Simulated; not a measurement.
Two G0W0 runs on Sb2Se3 (Antimonselite).

It takes space group Pnma (No. 62, orthorhombic). The conventional cell has a = 11.770 Å, b = 3.962 Å, c = 11.620 Å, α = 90.00°, β = 90.00°, γ = 90.00°. Nearest to Sb lie 6 Se at 2.66 to 3.26 Å. Nearest to Sb lie 5 Se at 2.58 to 2.98 Å. Nearest to Se lie 5 Sb at 2.58 to 3.22 Å. Se has 3 Sb at 2.66 to 3.26 Å nearest. Nearest to Se lie 3 Sb at 2.66 to 2.78 Å. Farther neighbours and most contacts between anions are not listed.

```
Sb Se
1.0
    11.77000    0.00000    0.00000
     0.00000    3.96200    0.00000
     0.00000    0.00000   11.62000
Sb Se
8 12
Direct
  0.03050 0.25000 0.32800
  0.96950 0.75000 0.67200
  0.46950 0.75000 0.82800
  0.53050 0.25000 0.17200
  0.14780 0.75000 0.03970
  0.85220 0.25000 0.96030
  0.35220 0.25000 0.53970
  0.64780 0.75000 0.46030
  0.05340 0.25000 0.87320
  0.94660 0.75000 0.12680
  0.44660 0.75000 0.37320
  0.55340 0.25000 0.62680
  0.13020 0.75000 0.44340
  0.86980 0.25000 0.55660
  0.36980 0.25000 0.94340
  0.63020 0.75000 0.05660
  0.21320 0.25000 0.19350
  0.78680 0.75000 0.80650
  0.28680 0.75000 0.69350
  0.71320 0.25000 0.30650
```

The cell and positions come from the Crystallography Open Database and are kept as given unless a step says otherwise. Spin-orbit coupling is left out unless a run names it. PAW set soft_2, made with PBE.

The first (start PBE, 2×4×2 mesh, 659 empty bands, screening to 66 eV, plasmon pole; 1 × NVIDIA GB200 (shared by 2 runs) with 32 threads of Arm Neoverse V2, shared host) gave, on its mesh: starting gap 1.03 eV, G0W0 gap 1.29 eV, RPA ε∞ (mean) 16.01, 49 s.

The second changes files from default PAW to hard PAW and frequency model from plasmon pole to contour deformation. What does it give?

It gave: starting gap 1.03 eV, G0W0 gap 1.31 eV, RPA ε∞ (mean) 16.01, 63 s. The G0W0 gap moves by +0.03 eV, +0.00 eV from the start and +0.03 eV from the correction.

Limits: not at the basis limit; no spin-orbit coupling; coarse k mesh.

[Paths, hosts, dates, memory and timing lines, banners, echoed tables and standing remarks are left out of the program output.]

[Logs are printed without paths, hosts, clocks, repeated set-up lines and the standing remarks that a program may print on its own settings, such as how far it seeks lower states.]

[Runs of the session that timed out or met a known fault of the program may be left out.]

[Cells called generated may have been cut or substituted from an entry of the Crystallography Open Database or the Materials Project.]

[Hosts, paths, dates, database ids (printed as entryN), source tags and the programs' standing remarks are cut or masked in the printed files.]
